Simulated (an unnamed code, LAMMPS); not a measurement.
# Gaps and forces of liquid K2CO3 at 1100 K (96 atoms) up the ladder of functionals

Wanted: a ladder of functionals for liquid K2CO3 at 1100 K (96 atoms) at one geometry.

Calculated with the unnamed code; Kohn-Sham DFT, PBE, PAW (set soft_2), plane waves.

This is a report of a sequence of runs, with most program output left out.

### Step 1. Starting point

The cell holds 96 atoms: 16 C, 48 O and 32 K. Its edges and angles: a = 12.395 Å, b = 12.395 Å, c = 12.395 Å, α = 90.0°, β = 90.0°, γ = 90.0°. 32 K+, 16 CO3 2- placed at random, at 1.93 g/cm³; overlaps pushed apart, then 10 ps at 1500 K with harmonic planar carbonate ions with charges +1 on C and -1 on O; Joung-Cheatham ions (J. Phys. Chem. B 112, 9020 (2008)); charges of ions scaled by 0.8. Snapshot after 20 ps at 1100 K and fixed volume.

Before any run, some limits are plain. The starting topology of bonds comes from the classical model, and needn't be the one that DFT or experiment would give. Only the Γ point is sampled, in a cell whose shortest periodic width is 12 Å.

### Step 2. How the cell was made

A classical potential supplies the starting structure, since it reaches far longer times than DFT.

This step: classical MD, harmonic planar carbonate ions with charges +1 on C and -1 on O; Joung-Cheatham ions (J. Phys. Chem. B 112, 9020 (2008)); charges of ions scaled by 0.8 (LAMMPS 22 Jul 2025 - Update 4).

Input file in.lmp:

```
# liquid K2CO3
units real
atom_style full
boundary p p p
bond_style harmonic
angle_style harmonic
dihedral_style opls
improper_style harmonic
special_bonds lj 0 0 0.5 coul 0 0 0.75
read_data data.lmp
neigh_modify delay 0 every 1 check yes one 4000
comm_modify cutoff 12.0
timestep 0.5
thermo_style custom step time temp pe press density
thermo_modify norm yes
# push overlapping molecules apart
pair_style soft 2.6
pair_coeff * * 0.0
variable a equal ramp(1,60)
fix ad all adapt 1 pair soft a * * v_a
velocity all create 1500 655522 mom yes dist gaussian
fix lim all nve/limit 0.03
fix lan all langevin 1500 1500 50 655523 zero yes
thermo 1000
run 3000 post no
unfix ad
pair_style lj/cut/coul/long 9.0
pair_modify mix arithmetic tail yes
pair_coeff 1 1 0.0860 3.4000   # C
pair_coeff 2 2 0.1553 3.1660   # O
pair_coeff 3 3 0.4297 2.8384   # K
kspace_style pppm 1.0e-4
thermo 100
minimize 1e-5 1e-3 300 3000
# [... 15 lines left out ...]
compute msd all msd com yes
thermo 5000
fix md all nvt temp 1100 1100 100
run 20000 post no
print "== T1100: mean square displacement over the hold $(c_msd[4]:%.2f) A^2"
unfix md
uncompute msd
write_dump all custom T1100.dump id type xs ys zs modify sort id
```

On the command line:

```console
$ lmp -in in.lmp -log none -nocite
```

The input also reads data.lmp (atoms, bonds and types; not printed here).

### Step 3. Plane-wave single point

This run is the reference for what follows, at a cutoff of 420 eV.

Input file input.yaml:

```yaml
crystal:
  lattice:
    - [12.39543, 0.0, 0.0]
    - [0.0, 12.39543, 0.0]
    - [0.0, 0.0, 12.39543]
  atoms:
    - { symbol: C, position: [0.17879, 0.8411, 0.14311] }
    - { symbol: O, position: [0.15141, 0.89133, 0.22278] }
    - { symbol: O, position: [0.23005, 0.88646, 0.06712] }
    - { symbol: O, position: [0.14131, 0.75285, 0.12522] }
    - { symbol: C, position: [0.71419, 0.18077, 0.75498] }
    - { symbol: O, position: [0.78119, 0.16004, 0.8273] }
    - { symbol: O, position: [0.74221, 0.14222, 0.66556] }
    - { symbol: O, position: [0.61564, 0.19524, 0.76776] }
    - { symbol: C, position: [0.59086, 0.55137, 0.50294] }
    - { symbol: O, position: [0.64563, 0.5107, 0.42535] }
    - { symbol: O, position: [0.49796, 0.56286, 0.50264] }
    - { symbol: O, position: [0.63798, 0.60716, 0.56967] }
    - { symbol: C, position: [0.51939, 0.15608, 0.13513] }
    - { symbol: O, position: [0.43875, 0.10917, 0.07935] }
    - { symbol: O, position: [0.61685, 0.12468, 0.1524] }
    - { symbol: O, position: [0.49434, 0.24468, 0.18254] }
    - { symbol: C, position: [0.16542, 0.28205, 0.07196] }
    - { symbol: O, position: [0.20556, 0.34908, 0.13863] }
    - { symbol: O, position: [0.08558, 0.21867, 0.10961] }
    - { symbol: O, position: [0.20781, 0.26771, 0.97547] }
    - { symbol: C, position: [0.80784, 0.90326, 0.05174] }
    - { symbol: O, position: [0.79262, 0.88794, 0.94669] }
    - { symbol: O, position: [0.83215, 0.81189, 0.09455] }
    - { symbol: O, position: [0.83547, 0.9873, 0.08597] }
    - { symbol: C, position: [0.0964, 0.98015, 0.74757] }
    - { symbol: O, position: [0.16594, 0.97923, 0.67673] }
    - { symbol: O, position: [0.04271, 0.89365, 0.7785] }
    - { symbol: O, position: [0.10361, 0.05478, 0.81848] }
    - { symbol: C, position: [0.15727, 0.2199, 0.45866] }
    - { symbol: O, position: [0.25885, 0.19935, 0.4788] }
    - { symbol: O, position: [0.10047, 0.17055, 0.38779] }
    - { symbol: O, position: [0.11271, 0.29422, 0.51291] }
    - { symbol: C, position: [0.15131, 0.54271, 0.44355] }
    - { symbol: O, position: [0.03647, 0.54643, 0.41855] }
    - { symbol: O, position: [0.21291, 0.4693, 0.41154] }
    - { symbol: O, position: [0.20401, 0.6295, 0.47864] }
    - { symbol: C, position: [0.84526, 0.48399, 0.14396] }
    - { symbol: O, position: [0.82645, 0.38476, 0.11493] }
    - { symbol: O, position: [0.94255, 0.50693, 0.13837] }
    - { symbol: O, position: [0.78698, 0.55286, 0.1749] }
    - { symbol: C, position: [0.21573, 0.54632, 0.78508] }
    - { symbol: O, position: [0.14769, 0.59001, 0.84876] }
    - { symbol: O, position: [0.2072, 0.44825, 0.75354] }
    - { symbol: O, position: [0.28305, 0.59693, 0.74606] }
    - { symbol: C, position: [0.49174, 0.90658, 0.79722] }
    - { symbol: O, position: [0.40463, 0.93343, 0.74391] }
    - { symbol: O, position: [0.46985, 0.88056, 0.89592] }
    - { symbol: O, position: [0.57281, 0.86674, 0.74855] }
    - { symbol: C, position: [0.48342, 0.92247, 0.3518] }
    - { symbol: O, position: [0.4108, 0.9549, 0.28764] }
    - { symbol: O, position: [0.58368, 0.9018, 0.31964] }
    - { symbol: O, position: [0.45689, 0.88485, 0.44608] }
    - { symbol: C, position: [0.828, 0.52862, 0.79483] }
    - { symbol: O, position: [0.89406, 0.44035, 0.80542] }
    - { symbol: O, position: [0.75677, 0.5365, 0.86122] }
    - { symbol: O, position: [0.87961, 0.5981, 0.74445] }
    - { symbol: C, position: [0.47715, 0.60099, 0.12034] }
    - { symbol: O, position: [0.5184, 0.69324, 0.13496] }
    - { symbol: O, position: [0.38889, 0.55604, 0.15969] }
    - { symbol: O, position: [0.5231, 0.55021, 0.0393] }
    - { symbol: C, position: [0.9175, 0.84504, 0.46505] }
    - { symbol: O, position: [0.90066, 0.9423, 0.49994] }
    - { symbol: O, position: [0.00993, 0.79736, 0.45387] }
    - { symbol: O, position: [0.83014, 0.80099, 0.42579] }
    - { symbol: K, position: [0.96252, 0.72338, 0.24682] }
    - { symbol: K, position: [0.9333, 0.22191, 0.96706] }
    - { symbol: K, position: [0.61694, 0.40927, 0.23007] }
    - { symbol: K, position: [0.96969, 0.70315, 0.93574] }
    - { symbol: K, position: [0.24433, 0.80933, 0.83823] }
    - { symbol: K, position: [0.5559, 0.6181, 0.78234] }
    - { symbol: K, position: [0.31033, 0.04771, 0.94074] }
    - { symbol: K, position: [0.07055, 0.68905, 0.61721] }
    - { symbol: K, position: [0.01991, 0.95318, 0.98995] }
    - { symbol: K, position: [0.69334, 0.69539, 0.99564] }
    - { symbol: K, position: [0.49561, 0.90122, 0.09905] }
    - { symbol: K, position: [0.74818, 0.04812, 0.2876] }
    - { symbol: K, position: [0.25899, 0.10939, 0.20531] }
    - { symbol: K, position: [0.33281, 0.74923, 0.28634] }
    [... 12 atom lines left out ...]
    - { symbol: K, position: [0.9554, 0.26895, 0.63711] }
    - { symbol: K, position: [0.82924, 0.92928, 0.71507] }
    - { symbol: K, position: [0.65917, 0.87566, 0.5395] }
    - { symbol: K, position: [0.0117, 0.35615, 0.29017] }
    - { symbol: K, position: [0.66916, 0.69338, 0.32308] }
    - { symbol: K, position: [0.36276, 0.37883, 0.2874] }
kpoints:
  mp_grid: { grid: [1, 1, 1] }
hamiltonian:
  xc: pbe
scf:
  occupations: { method: fixed }
output:
  forces: true
  stress: true
  populations: true
  dos:
    method: { smearing: { sigma: 0.08 } }
    de: 0.1
    projected: { site_lists: { C: [C], K: [K], O: [O] } }
  eigenvalues: true
  write_density: true
  write_potential: true
  volumetric_format: npy
```

On the command line:

```console
$ dft run input.yaml --threads 6 --pin off --max-ram 102400MiB --backend cuda --events-out ev --progress --plain --runs-dir out
```

The job ended after 3.1 s (1 × NVIDIA H100 80GB HBM3 with 6 threads of AMD EPYC 7R13 (Zen 3), shared host; peak memory 1.3 GiB).

That memory is the host's; the program planned up to 5 GiB on the GPU.

The program notes that the exchange-correlation potential is rough where the density is thin.

Read from the output:

```
free energy                                      : -80489.5817 eV
free energy per atom                             : -838.4331 eV/atom
SCF cycles                                       : 10
pressure                                         : 3.431 GPa
r.m.s. force component                           : 2.28 eV/Å
longest force                                    : 13.71 eV/Å
Fermi energy                                     : 3.857 eV
gap (highest filled to lowest empty level) : 1.312 eV
spilling of the projection                       : 0.008449
```

The r.m.s. force component of 2.3 eV/Å and the pressure of 3.4 GPa set the scale for the differences below.

### Step 4. Functional HSE06

HSE06 mixes in a quarter of exact exchange at short range, which counters self-interaction, at a higher cost.

This step: Kohn-Sham DFT, HSE06, PAW (set soft_2), plane waves (unnamed code).

Edit input.yaml of step 3 so:

```diff
@@ -10,3 +10,3 @@
 hamiltonian:
-  xc: pbe
+  xc: hse06
 scf:
@@ -22,4 +22 @@
   eigenvalues: true
-  write_density: true
-  write_potential: true
-  volumetric_format: npy
```

Elapsed: 52 s, on 1 × NVIDIA H100 80GB HBM3 with 6 threads; peak memory 4.7 GiB; 3.3 min of CPU time.

That memory is the host's; the program planned up to 5.6 GiB on the GPU.

The program notes that the exchange threshold is loose for the stress and the SCF threshold is loose for the stress.

Forces differ from the reference by 417 meV/Å r.m.s., 18 % of their size; the pressure by -2.1 GPa and the gap by +1.4 eV.

The run gave:

```yaml
free_energy: -80507.4654 eV
free_energy_per_atom: -838.6194 eV/atom
scf_cycles: 18
pressure: 1.282 GPa
r_m_s_force_component: 2.174 eV/Å
longest_force: 12.8 eV/Å
fermi_energy: 2.684 eV
spacing_of_highest_filled_and_lowest_empty_level: 2.747 eV
spilling_of_the_projection: 0.008148
```

Length of the force by element and coordination:

```csv
element,coordination,atoms,mean length of the force (eV/Å),spread,least,most
C,all,16,4.89,2.53,1.50,9.87
K,all,32,0.583,0.299,0.161,1.55
K,2,1,0.562,0,0.562,0.562
K,3,3,0.959,0.418,0.6,1.55
K,4,3,0.518,0.155,0.361,0.728
K,5,5,0.685,0.402,0.341,1.45
K,6,10,0.474,0.216,0.161,0.879
K,7,7,0.564,0.222,0.355,0.999
K,8,3,0.516,0.0711,0.422,0.593
O,all,48,3.31,2.64,0.657,12.8
O,3,2,8.12,3.48,4.65,11.6
O,4,18,2.29,1.29,0.657,5.15
O,5,18,3.34,2.19,0.714,8.12
O,6,9,4.49,3.53,1.22,12.8
O,7,1,1.03,0,1.03,1.03
```

Löwdin charges by element and coordination (they lack the spilled electrons, 0.054 e an atom on average):

```csv
element,coordination,atoms,mean charge (e),spread,least,most
C,all,16,0.707,0.0227,0.666,0.743
K,all,32,0.858,0.012,0.829,0.883
K,2,1,0.882,0,0.882,0.882
K,3,3,0.869,0.0114,0.856,0.883
K,4,3,0.866,0.0096,0.853,0.876
K,5,5,0.856,0.0093,0.845,0.873
K,6,10,0.855,0.0076,0.840,0.867
K,7,7,0.86,0.0096,0.848,0.872
K,8,3,0.844,0.0114,0.829,0.856
O,all,48,-0.699,0.0426,-0.796,-0.607
O,3,2,-0.679,0.031,-0.710,-0.648
O,4,18,-0.695,0.0406,-0.796,-0.641
O,5,18,-0.698,0.0464,-0.748,-0.607
O,6,9,-0.716,0.0374,-0.762,-0.640
O,7,1,-0.678,0,-0.678,-0.678
```

States in the cell by windows of 1 eV, zero at the Fermi level; the larger projections on atomic orbitals stand beside the total:

```csv
from (eV),to (eV),total,O p,C p,O s,K p
-18,-17,0.0,0.0,0.0,0.0,0.0
-17,-16,7.5,0.0,0.0,0.0,7.4
-16,-15,36.8,0.3,0.0,0.0,36.3
-15,-14,125.4,1.1,0.2,0.2,123.5
-14,-13,22.4,0.3,0.0,0.0,22.0
-13,-10,0.0,0.0,0.0,0.0,0.0
-10,-9,17.1,9.6,0.1,4.8,0.2
-9,-8,14.1,8.0,0.2,4.0,0.2
-8,-7,63.1,41.1,12.2,7.4,0.6
-7,-6,33.7,21.2,8.9,2.7,0.3
-6,-4,0.0,0.0,0.0,0.0,0.0
-4,-3,41.2,39.3,0.1,0.1,0.2
-3,-2,77.6,75.0,0.1,0.1,0.3
-2,-1,28.4,27.7,0.0,0.0,0.1
-1,0,11.9,11.6,0.0,0.0,0.0
0,1,0.9,0.9,0.0,0.0,0.0
1,2,0.0,0.0,0.0,0.0,0.0
2,3,2.0,0.0,0.0,0.2,0.0
3,4,4.6,0.2,0.1,0.2,0.0
4,5,16.0,0.9,0.9,0.7,0.1
```

The curve was stored every 0.10 eV, coarse against its broadening of 0.08 eV, so these counts are rough.

With fixed occupations the program's Fermi level is the highest filled level; weight inside the gap is the broadening of levels at its edges.

Between -26 and -18 eV lie 96 more states.

The stored curve holds about 576 of the 640 electrons; the rest, give or take the few that broadening carries across the Fermi level, lie in deeper levels below its range.

The levels nearest the highest filled one (over half full), pooled over k-points and spins:

```csv
level less the highest filled one (eV),occupation
-0.912,2
-0.833,2
-0.802,2
-0.666,2
-0.155,2
0,2
2.75,0
3.40,0
3.70,0
4.04,0
4.22,0
4.41,0
```

### Step 5. Functional r2SCAN (500 eV)

The meta-GGA r2SCAN uses the kinetic energy density as well as the density and its gradient. Besides, the cutoff goes from 420 to 500 eV.

This step: Kohn-Sham DFT, r2SCAN, PAW (set soft_2), plane waves (unnamed code).

Edit input.yaml of step 4 so:

```diff
@@ -10,3 +10,3 @@
 hamiltonian:
-  xc: hse06
+  xc: r2scan
 scf:
```

Wall time 7 s (1 × NVIDIA H100 80GB HBM3 with 6 threads); peak memory 1.6 GiB.

That memory is the host's; the program planned up to 5.8 GiB on the GPU.

Forces differ from the reference by 228 meV/Å r.m.s., 10.0 % of their size; the pressure by -2.0 GPa and the gap by +0.57 eV.

### Step 6. Functional LDA

LDA has no gradient correction and tends to overbind.

This step: Kohn-Sham DFT, LDA, PAW (set soft_2), plane waves (unnamed code).

Edit input.yaml of step 5 so:

```diff
@@ -10,3 +10,3 @@
 hamiltonian:
-  xc: r2scan
+  xc: lda
 scf:
```

Run time: 4.6 s. Hardware: 1 × NVIDIA H100 80GB HBM3 with 6 threads; peak memory 1.2 GiB.

That memory is the host's; the program planned up to 5 GiB on the GPU.

Forces differ from the reference by 318 meV/Å r.m.s., 14 % of their size; the pressure by -4.1 GPa and the gap by -0.11 eV.

### Step 7. Functional HSE06, support functions

HSE06 mixes in a quarter of exact exchange at short range, which counters self-interaction, at a higher cost. Besides, the program derives a nominal cutoff of 464 eV for this run, against the reference's 420 and the basis becomes support functions.

This step: Kohn-Sham DFT, HSE06, PAW (set soft_2), localised support functions (medium) (unnamed code).

input.yaml, the sections that differ from step 6:

```yaml
hamiltonian:
  xc: hse06
scf:
  occupations: { method: fixed }
  eigensolver: { kind: { support_functions: { accuracy: medium } } }
  max_iter: 150
output:
  forces: true
  stress: true
  populations: true
  dos:
    method: { smearing: { sigma: 0.08 } }
    de: 0.1
    projected: { site_lists: { C: [C], K: [K], O: [O] } }
# crystal, kpoints: as in step 6
```

Elapsed: 25 s, on 1 × NVIDIA H100 80GB HBM3 with 6 threads; peak memory 2.2 GiB; 46 s of CPU time.

That memory is the host's; the program planned up to 11 GiB on the GPU.

The program notes that the band table was not solved further than the SCF left it and it switched symmetry off.

Keys that differ from the reference: hamiltonian.xc = "hse06", support_functions.accuracy = "medium" and scf.max_iter = 150.

Forces differ from the reference by 422 meV/Å r.m.s., 19 % of their size; the pressure by -2.2 GPa and the gap by +1.4 eV. The two runs also began from different starting densities, which bears on cycles and time. Against plane waves with the same functional the forces differ by 6.2 meV/Å r.m.s.

### Step 8. Functional PBE0

PBE0 mixes in a quarter of exact exchange at all ranges.

This step: Kohn-Sham DFT, PBE0, PAW (set soft_2), plane waves (unnamed code).

input.yaml, the sections that differ from step 7:

```yaml
hamiltonian:
  xc: pbe0
scf:
  occupations: { method: fixed }
output:
  forces: true
  stress: true
  populations: true
  dos:
    method: { smearing: { sigma: 0.08 } }
    de: 0.1
    projected: { site_lists: { C: [C], K: [K], O: [O] } }
  eigenvalues: true
# crystal, kpoints: as in step 7
```

It took 52 s on 1 × NVIDIA H100 80GB HBM3 with 6 threads; peak memory 4.7 GiB.

That memory is the host's; the program planned up to 5.6 GiB on the GPU.

Forces differ from the reference by 419 meV/Å r.m.s., 18 % of their size; the pressure by -2.2 GPa and the gap by +2.2 eV.

### Step 9. Functional PBEsol

PBEsol restores the gradient expansion of exchange for slowly varying densities and usually gives shorter bonds in solids than PBE.

This step: Kohn-Sham DFT, PBEsol, PAW (set soft_2), plane waves (unnamed code).

Edit input.yaml of step 8 so:

```diff
@@ -10,3 +10,3 @@
 hamiltonian:
-  xc: pbe0
+  xc: pbesol
 scf:
```

The job ended after 3.2 s (1 × NVIDIA H100 80GB HBM3 with 6 threads; peak memory 1.2 GiB).

That memory is the host's; the program planned up to 5 GiB on the GPU.

Forces differ from the reference by 116 meV/Å r.m.s., 5.1 % of their size; the pressure by -1.6 GPa and the gap by +0.070 eV.

### Step 10. Functional B3LYP

B3LYP mixes in a fifth of exact exchange at all ranges, with LYP correlation.

This step: Kohn-Sham DFT, B3LYP, PAW (set soft_2), plane waves (unnamed code).

Edit input.yaml of step 9 so:

```diff
@@ -10,3 +10,3 @@
 hamiltonian:
-  xc: pbesol
+  xc: b3lyp
 scf:
```

Wall time 49 s (1 × NVIDIA H100 80GB HBM3 with 6 threads); peak memory 4.7 GiB; 3.2 min of CPU time.

That memory is the host's; the program planned up to 5.6 GiB on the GPU.

Forces differ from the reference by 316 meV/Å r.m.s., 14 % of their size; the pressure by -1.3 GPa and the gap by +1.8 eV.

### Step 11. Functional PBE0, support functions

PBE0 mixes in a quarter of exact exchange at all ranges. Besides, the program derives a nominal cutoff of 464 eV for this run, against the reference's 420 and the basis becomes support functions.

This step: Kohn-Sham DFT, PBE0, PAW (set soft_2), localised support functions (medium) (unnamed code).

input.yaml, the sections that differ from step 10:

```yaml
hamiltonian:
  xc: pbe0
scf:
  occupations: { method: fixed }
  eigensolver: { kind: { support_functions: { accuracy: medium } } }
  max_iter: 150
output:
  forces: true
  stress: true
  populations: true
  dos:
    method: { smearing: { sigma: 0.08 } }
    de: 0.1
    projected: { site_lists: { C: [C], K: [K], O: [O] } }
# crystal, kpoints: as in step 10
```

Wall time 60 s (1 × NVIDIA H100 80GB HBM3 with 6 threads); peak memory 2.3 GiB.

That memory is the host's; the program planned up to 15.8 GiB on the GPU.

Keys that differ from the reference: hamiltonian.xc = "pbe0", support_functions.accuracy = "medium" and scf.max_iter = 150.

Forces differ from the reference by 424 meV/Å r.m.s., 19 % of their size; the pressure by -2.2 GPa and the gap by +2.2 eV. The two runs also began from different starting densities, which bears on cycles and time. Against plane waves with the same functional the forces differ by 6.2 meV/Å r.m.s.

### Step 12. What each setting buys

Each row is set against the plane-wave reference (Kohn-Sham DFT, PBE, PAW (set soft_2), plane waves; r.m.s. force component 2.28 eV/Å). Times are for 1 × NVIDIA H100 80GB HBM3 with 6 threads of AMD EPYC 7R13 (Zen 3), shared host. The reference's time includes grids, which some other runs skip.

```csv
run,"Δ force, r.m.s. (meV/Å)",share of r.m.s. force (%),Δ pressure (GPa),Δ gap (eV),cycles,time,host memory (GiB),planned on the GPU (GiB)
reference,-,-,-,-,10,3.1 s,1.3,5
functional HSE06,417,18.3,-2.15,1.43,18,52 s,4.7,5.6
functional r2SCAN (500 eV),228,9.98,-1.99,0.568,11,7 s,1.6,5.8
functional LDA,318,14.0,-4.11,-0.106,11,4.6 s,1.2,5
"functional HSE06, support functions",422,18.5,-2.17,1.44,17,25 s,2.2,11
functional PBE0,419,18.4,-2.19,2.20,19,52 s,4.7,5.6
functional PBEsol,116,5.08,-1.60,0.0697,11,3.2 s,1.2,5
functional B3LYP,316,13.9,-1.28,1.80,19,49 s,4.7,5.6
"functional PBE0, support functions",424,18.6,-2.21,2.20,16,60 s,2.3,16
```

[end of part 1 of 2]

[Logs are printed without paths, hosts, clocks, repeated set-up lines and the standing remarks that a program may print on its own settings, such as how far it seeks lower states.]

[Hosts, paths, dates, database ids (printed as entryN), source tags and the programs' standing remarks are cut or masked in the printed files.]
